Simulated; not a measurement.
# FeSi2 (Cmce): band gap by G0W0 on HSE06, part 2 of 2

Aim: the quasiparticle gap of FeSi2 (Cmce), starting from HSE06.

HSE06, then G0W0 on it, plane waves, PAW. Known limits of the many-body steps: finite bands, screening cutoff and k mesh; no spin-orbit coupling in G0W0; no spin polarisation.

So far. Step 2 (HSE06 levels on the mesh and at listed points): Over mesh and listed points the gap is 1.620 eV, from k = (0.500, 0.500, 0.000) to k = (0.000, 0.000, 0.500). The least direct gap found is 1.717 eV, at k = (0.500, 0.500, 0.000).

In doubt: masses and optical values from hybrid runs of this build are listed as unsure (step 3), which bears on the screening that GW takes from such a start; one-shot GW on d or f shells is unsure (step 3), so the values of those runs are not to be relied on.

## 3. One-shot GW

G0W0 replaces the xc potential by a self-energy built once from the orbitals of the start. Levels are corrected in the window of bands that the input names, at points of the mesh.

This step: G0W0 on HSE06, plane waves, PAW.

input.yaml reads:

```yaml
crystal:
  lattice:
    - [4.9315, -3.8955, 0.0]
    - [4.9315, 3.8955, 0.0]
    - [0.0, 0.0, 7.833]
  atoms:
    - { symbol: Fe, position: [0.1914, 0.8086, 0.1851] }
    - { symbol: Fe, position: [0.3086, 0.6914, 0.6851] }
    - { symbol: Fe, position: [0.8086, 0.1914, 0.8149] }
    - { symbol: Fe, position: [0.6914, 0.3086, 0.3149] }
    - { symbol: Fe, position: [0.2146, 0.2146, 0.0] }
    - { symbol: Fe, position: [0.2854, 0.2854, 0.5] }
    - { symbol: Fe, position: [0.7854, 0.7854, 0.0] }
    - { symbol: Fe, position: [0.7146, 0.7146, 0.5] }
    - { symbol: Si, position: [0.3277, 0.4177, 0.2261] }
    - { symbol: Si, position: [0.1723, 0.0823, 0.7261] }
    - { symbol: Si, position: [0.4177, 0.3277, 0.7739] }
    - { symbol: Si, position: [0.0823, 0.1723, 0.2739] }
    - { symbol: Si, position: [0.6723, 0.5823, 0.7739] }
    - { symbol: Si, position: [0.8277, 0.9177, 0.2739] }
    - { symbol: Si, position: [0.5823, 0.6723, 0.2261] }
    - { symbol: Si, position: [0.9177, 0.8277, 0.7261] }
    - { symbol: Si, position: [0.8536, 0.4028, 0.0512] }
    - { symbol: Si, position: [0.6464, 0.0972, 0.5512] }
    - { symbol: Si, position: [0.4028, 0.8536, 0.9488] }
    - { symbol: Si, position: [0.0972, 0.6464, 0.4488] }
    - { symbol: Si, position: [0.1464, 0.5972, 0.9488] }
    - { symbol: Si, position: [0.3536, 0.9028, 0.4488] }
    - { symbol: Si, position: [0.5972, 0.1464, 0.0512] }
    - { symbol: Si, position: [0.9028, 0.3536, 0.5512] }
kpoints:
  mp_grid: { grid: [2, 2, 2] }
hamiltonian:
  xc: hse06
scf:
  occupations: { method: fixed }
gw:
  n_empty_bands: 417
  ecut_chi: 72
  qp_bands: [v4, c4]
  qp_kpoints: band_edges
  screening: { model: contour_deformation }
```

On the command line:

```console
$ dft run input.yaml --threads 24 --pin off --max-ram 82944MiB --backend cuda --events-out ev --progress --plain --runs-dir out --devices 1 --max-vram 78GiB
```

Numbers of over 12 decimals in the logs are rounded to 6 here.

The log of the run:

```text
GPUs: using 1 of 1 available (devices: 1).
[...]
Crystal: 24 atoms, lattice volume = 300.954 Å³
Basis set: ecut = 420 eV, 5883 PW (Γ)
Bands: 120, of which v1, the nominal top of the filled ones, is band 96 counted from 1 (95 counted from 0)
Symmetry: 8 space group operations
[...]
k-points: 6 of 8
[...]
SCF iter   1: F=—  HF=-46027.517276 eV  |F-HF|=—  |Δ(HF+E_count)|=         —  Δρ=1.69e-2  dr2=7.52e-1  ethr=1.77e-3  ⟨swp⟩=7.8  Hψ=3673  notcnv=0
[...]
SCF iter   2: F=—  HF=-46028.519218 eV  |F-HF|=—  |Δ(HF+E_count)|=    1.00e0  Δρ=6.23e-2  dr2=1.13e1  ethr=3.92e-4  ⟨swp⟩=4.0  Hψ=2431  notcnv=0  recentre
[...]
SCF iter   8: F=-46027.445275 eV  HF=-46027.445280 eV  |F-HF|=5.18e-6  |Δ(HF+E_count)|=   5.35e-6  Δρ=6.17e-5  dr2=9.81e-6  ethr=9.33e-8  ⟨swp⟩=4.0  Hψ=1912  notcnv=0
SCF 1 stopped early in 8 iterations: F = -46027.445275 eV  dr2 = 9.81e-6
[...]
Frozen-core exchange: fock
SCF iter   1: F=—  HF=-46014.325196 eV  |F-HF|=—  |Δ(HF+E_count)|=         —  Δρ=1.22e-2  dr2=6.66e-1  ethr=5.11e-8  ⟨swp⟩=9.0  Hψ=4804  notcnv=0
[...]
SCF iter   2: F=—  HF=-46014.163607 eV  |F-HF|=—  |Δ(HF+E_count)|=   1.62e-1  Δρ=9.60e-3  dr2=3.55e-1  ethr=5.11e-8  ⟨swp⟩=7.2  Hψ=3981  notcnv=0
[...]
hybrid outer 1: dexx = +5.251e-1 eV, tail = 1.92e-3 eV
[...]
SCF 3 converged in 7 iterations: F = -46014.447333 eV  dr2 = 5.45e-8
[...]
SCF 4 converged in 5 iterations: F = -46014.447333 eV  dr2 = 2.42e-8
[...]
guard bands above this table: 11 of the run's 120 bands. The solve was not asked for them (output.publish_guard_bands: true or output.eigenvalues: true publishes all)
--- G₀W₀: contour deformation, 7 samples at zero and on the imaginary axis and 1 off it, 8 q-points, 417 empty bands' worth ---
  eigenvalues of the whole cell's RPA ε∞ on this k-mesh (on a slab, of 1 + 4πα/V) = 15.3048, 15.8264, 16.1660; static W/v taken at q = 0 is 0.063665
  bands read: the sum over 513 bands ends inside a degenerate multiplet in 4 slots, whose members it reads at an even weight; the widest, k=1: bands 513 to 514 (counted from 1) at 1/2 each
  gw.qp_kpoints: band_edges: 6 of 6 stored k-points solved, in 1 pass; an edge of the gap read off the rows below is read off those points alone
    ik  band        ε_KS         Σx   Σc(E_QP)       V_xc       Z   E_QP_lin       E_QP  E_QP is
     0    93     12.0004   -20.9701     2.2490   -19.4231  0.7652    12.6975    12.7024  root
     0    94     12.0915   -30.2813     4.2490   -27.4334  0.7175    13.4673    13.4926  root
     0    95     12.2053   -25.8137     2.3600   -24.4937  0.7345    13.2347    13.2453  root
     0    96     12.7503   -22.4366     1.8335   -21.3879  0.7584    13.5302    13.5350  root
     0    97     14.5995   -21.5297    -2.9621   -25.3326  0.7344    15.4488    15.4402  root
     0    98     14.7088   -21.9016    -3.8270   -26.5574  0.7259    15.5471    15.5375  root
     0    99     14.7313   -24.4519    -3.6058   -29.0162  0.7142    15.7036    15.6897  root
     0   100     14.8157   -16.8931    -3.6806   -21.1386  0.7527    15.3845    15.3806  root
     1    93     12.1531   -28.7053     3.6879   -26.2937  0.7242    13.4099    13.4293  root
     1    94     12.1531   -28.7053     3.6879   -26.2937  0.7242    13.4099    13.4293  root
     1    95     12.5948   -24.8544     2.4304   -23.3909  0.7475    13.5533    13.5617  root
     1    96     12.5948   -24.8544     2.4304   -23.3909  0.7475    13.5533    13.5617  root
     1    97     14.5884   -22.8579    -3.5226   -27.2799  0.7237    15.4985    15.4877  root
     1    98     14.5884   -22.8579    -3.5226   -27.2799  0.7237    15.4985    15.4877  root
     1    99     14.8263   -20.8904    -2.9155   -24.6181  0.7409    15.6463    15.6384  root
     1   100     14.8263   -20.8904    -2.9155   -24.6181  0.7409    15.6463    15.6384  root
     2    93     12.0352   -25.9175     2.7419   -24.2467  0.7343    13.0939    13.1063  root
     2    94     12.0352   -25.9175     2.7419   -24.2467  0.7343    13.0939    13.1063  root
     2    95     12.5932   -21.9717     1.8870   -20.8472  0.7596    13.3508    13.3557  root
     2    96     12.5932   -21.9717     1.8870   -20.8472  0.7596    13.3508    13.3557  root
     2    97     14.6181   -21.5581    -3.0332   -25.4349  0.7349    15.4702    15.4616  root
     2    98     14.6181   -21.5581    -3.0332   -25.4349  0.7349    15.4702    15.4616  root
     2    99     14.7761   -22.3040    -3.6881   -26.8451  0.7250    15.6393    15.6290  root
     2   100     14.7761   -22.3040    -3.6881   -26.8451  0.7250    15.6393    15.6290  root
     3    93     12.2357   -26.3696     3.0550   -24.4148  0.7353    13.3227    13.3359  root
     3    94     12.2357   -26.3696     3.0550   -24.4148  0.7353    13.3227    13.3359  root
     3    95     12.2411   -26.6745     2.6487   -25.1483  0.7351    13.3511    13.3636  root
     3    96     12.2411   -26.6745     2.6487   -25.1483  0.7351    13.3511    13.3636  root
     3    97     14.7654   -23.0820    -2.9089   -26.9146  0.7309    15.6995    15.6889  root
     3    98     14.7654   -23.0820    -2.9089   -26.9146  0.7309    15.6995    15.6889  root
     3    99     14.7782   -22.0384    -3.2712   -26.1563  0.7299    15.6345    15.6248  root
     3   100     14.7782   -22.0384    -3.2712   -26.1563  0.7299    15.6345    15.6248  root
     4    93     11.9478   -18.1482     1.6432   -16.9979  0.7739    12.4383    12.4407  root
     4    94     12.2945   -20.9343     2.0924   -19.5288  0.7648    12.9771    12.9815  root
     4    95     12.7118   -20.9339     1.8231   -19.7902  0.7664    13.3873    13.3912  root
     4    96     12.9686   -16.4474     1.5703   -15.2323  0.7911    13.3228    13.3238  root
     4    97     14.6852   -23.5390    -3.6610   -28.1179  0.7188    15.6151    15.6032  root
     4    98     14.8049   -21.7095    -3.0978   -25.6420  0.7340    15.6485    15.6396  root
     4    99     14.8717   -21.6614    -3.6984   -26.1771  0.7301    15.6982    15.6889  root
     4   100     14.9235   -19.0961    -3.1790   -22.9613  0.7456    15.6156    15.6096  root
     5    93     12.1412   -25.4894     2.9141   -23.6135  0.7390    13.1677    13.1794  root
     5    94     12.1412   -25.4894     2.9141   -23.6135  0.7390    13.1677    13.1794  root
     5    95     12.4541   -21.6741     1.7718   -20.6470  0.7597    13.1942    13.1988  root
     5    96     12.4541   -21.6741     1.7718   -20.6470  0.7597    13.1942    13.1988  root
     5    97     14.7195   -22.0852    -2.9833   -25.9384  0.7348    15.5985    15.5894  root
     5    98     14.7195   -22.0852    -2.9833   -25.9384  0.7348    15.5985    15.5894  root
     5    99     14.7364   -21.5677    -3.5128   -25.8946  0.7292    15.5594    15.5504  root
     5   100     14.7364   -21.5677    -3.5128   -25.8946  0.7292    15.5594    15.5504  root
```

The job ended after 25 s (1 × NVIDIA GB200 (shared by 2 runs) with 24 threads of Arm Neoverse V2, shared host; peak memory 2.6 GiB; 2 min of CPU time).

This step gave:

* bands summed: 513
* RPA ε∞ on this mesh (eigenvalues): 15.30, 15.83, 16.17
* plane waves in the screening matrix: 417
* q-points in the mesh: 8
* G0W0 gap over the corrected points: 1.819 eV
* k of the valence top: 0, 0, -0.5
* k of the conduction bottom: 0, 0, 0
* starting gap on the mesh: 1.620 eV
* Z at the valence top: 0.7475
* Z at the conduction bottom: 0.7527
* least direct G0W0 gap over the corrected points: 1.846 eV

Over all 6 irreducible mesh points the G0W0 gap is 1.819 eV, from k = (0.000, 0.000, -0.500) to k = Γ. The HSE06 gap of this run on the mesh is 1.620 eV. Other states bound it: the two that bound the G0W0 gap lie 2.221 eV apart in HSE06, so state for state the correction is 1.819 − 2.221 = −0.402 eV, while gap against gap it is 1.819 − 1.620 = +0.199 eV.

Labels follow the order of the start: v1 is the top filled band, c1 the lowest empty one; levels that stay degenerate share a row, the window can cut a multiplet, doubted levels are not marked in this list, bands outside the window were not corrected, and the list may be a part of the corrected levels. Levels before and after the correction, in eV, zero at the valence-band top of each column:

```csv
,conduction bottom,valence top
HSE06,1.62,0.00
G0W0,1.82,0.00
```

```csv
,level,occupation,energy (eV)
HSE06,Γ v3,2,-0.877
HSE06,Γ v2,2,-0.763
HSE06,Γ v1,2,-0.218
HSE06,Γ c1,0,1.631
HSE06,Γ c2,0,1.740
HSE06,Γ c3,0,1.763
HSE06,(0 0 -0.5) v3,2,-0.815
HSE06,(0 0 -0.5) v2-v1,2,-0.374
HSE06,(0 0 -0.5) c1-c2,0,1.620
HSE06,(0 0 -0.5) c3,0,1.858
G0W0,Γ v3,2,-0.069
G0W0,Γ v2,2,-0.316
G0W0,Γ v1,2,-0.027
G0W0,Γ c1,0,1.879
G0W0,Γ c2,0,1.976
G0W0,Γ c3,0,2.128
G0W0,(0 0 -0.5) v3,2,-0.132
G0W0,(0 0 -0.5) v2-v1,2,0.000
G0W0,(0 0 -0.5) c1-c2,0,1.926
G0W0,(0 0 -0.5) c3,0,2.077
```

The parts of the quasiparticle energy for the two states that bound the G0W0 gap, in eV on the run's own scale (QP = start + Σx + Σc − Vxc, with Σc at the quasiparticle energy):

```csv
edge,k,band,start,Σx,Σc,Vxc,Z,QP
valence top,"(0.000, 0.000, -0.500)",95,12.595,−24.854,2.430,−23.391,0.748,13.562
conduction bottom,Γ,100,14.816,−16.893,−3.681,−21.139,0.753,15.381
```

For a hybrid start, Vxc holds its share of exact exchange.

## 4. Side by side

Each gap is the least one over the points named; times are wall times on shared hosts, not benchmarks. A G0W0 time includes the run's own self-consistent start. Runs with listed points see these and the mesh alone, so an edge that moves elsewhere is missed. Symmetry makes (0.000, 0.000, 0.500) and (0.000, 0.000, -0.500) one point.

```csv
level,mesh,"files, cutoff","bands summed, screening",points,gap (eV),valence top,conduction bottom,least direct gap (eV),time
HSE06,2×2×2,"soft_2 PAW, 420 eV",-,mesh and listed points,1.620,"(0.500, 0.500, 0.000)","(0.000, 0.000, 0.500)",1.717,11 s
G0W0@HSE06,2×2×2,"soft_2 PAW, 420 eV","513, 72 eV",all 6 irreducible mesh points,1.819,"(0.000, 0.000, -0.500)",Γ,1.846,25 s
```

## 5. Summary of results

| Property | Result |
| --- | --- |
| HSE06 gap over mesh and listed points | 1.620 eV, from k = (0.500, 0.500, 0.000) to k = (0.000, 0.000, 0.500) |
| G0W0@HSE06 gap over all 6 irreducible mesh points | 1.819 eV, from k = (0.000, 0.000, -0.500) to k = Γ |
| GW settings | 2×2×2 mesh, 417 empty bands, screening to 72 eV |
| known limits | finite bands, screening cutoff and k mesh; no spin-orbit coupling in G0W0; no spin polarisation |

**Reading.** Over all 6 irreducible mesh points the G0W0 gap is 1.819 eV, from k = (0.000, 0.000, -0.500) to k = Γ. The HSE06 gap of this run on the mesh is 1.620 eV. Other states bound it: the two that bound the G0W0 gap lie 2.221 eV apart in HSE06, so state for state the correction is 1.819 − 2.221 = −0.402 eV, while gap against gap it is 1.819 − 1.620 = +0.199 eV. The valence state moves by 13.562 − 12.595 = +0.967 eV and the conduction state by 15.381 − 14.816 = +0.565 eV, on the run's own scale; how far single levels stand from their limit in bands is not shown. Both edges that HSE06 shows over mesh and listed points lie at k points where levels were corrected. G0W0 has the valence top and conduction bottom at another k point than that. Levels at other points were not corrected, so a lower G0W0 gap elsewhere in the zone is not ruled out. No second run with other bands and screening cutoff is shown, so the distance to the basis limit is not known. On another start, G0W0@r2SCAN runs of this series (2×2×2 mesh, soft_2 PAW; not shown as steps) give 1.557 eV with 243 bands and 36 eV, 1.302 eV with 513 bands and 72 eV and 1.184 eV with 994 bands and 120 eV. G0W0 on other starts in this series, not shown as steps and not all at these settings: 1.302 eV on r2SCAN (2×2×2, soft_2 PAW, 513 bands, 72 eV) and 1.124 eV on LDA (2×2×2, soft_2 PAW, 513 bands, 72 eV). The G0W0 runs are scalar-relativistic. The runs have no spin polarisation, and the cell holds Fe; whether a magnetic state lies lower is not shown here. Where d states form a band edge, one-shot GW is known to depend on its start; the orbital character of the edges was not analysed here. No pair of G0W0 runs that differ in the mesh alone is shown (2×2×2 is a supercell whose nearest images lie 13 Å apart), so the error from the mesh is not known here. G0W0 is shown with one set of atomic data (soft_2 PAW), so the error from the files is not known here.

[Paths, hosts, dates, memory and timing lines, banners, echoed tables and standing remarks are left out of the program output.]

[Logs are printed without paths, hosts, clocks, repeated set-up lines and the standing remarks that a program may print on its own settings, such as how far it seeks lower states.]

[Runs of the session that timed out or met a known fault of the program may be left out.]

[Cells called generated may have been cut or substituted from an entry of the Crystallography Open Database or the Materials Project.]

[Hosts, paths, dates, database ids (printed as entryN), source tags and the programs' standing remarks are cut or masked in the printed files.]

[Where an RPA ε∞ is given, it is that of the G0W0 mesh and is not shown converged in it. Names of k-points follow the symmetry that the program found, which can be lower than the space group named. Band edges on a path are those of the sampled points; other points can move an edge, and change direct to indirect where valleys lie close.]

[Hybrid gaps are those of their k-mesh and are not shown converged in it.]
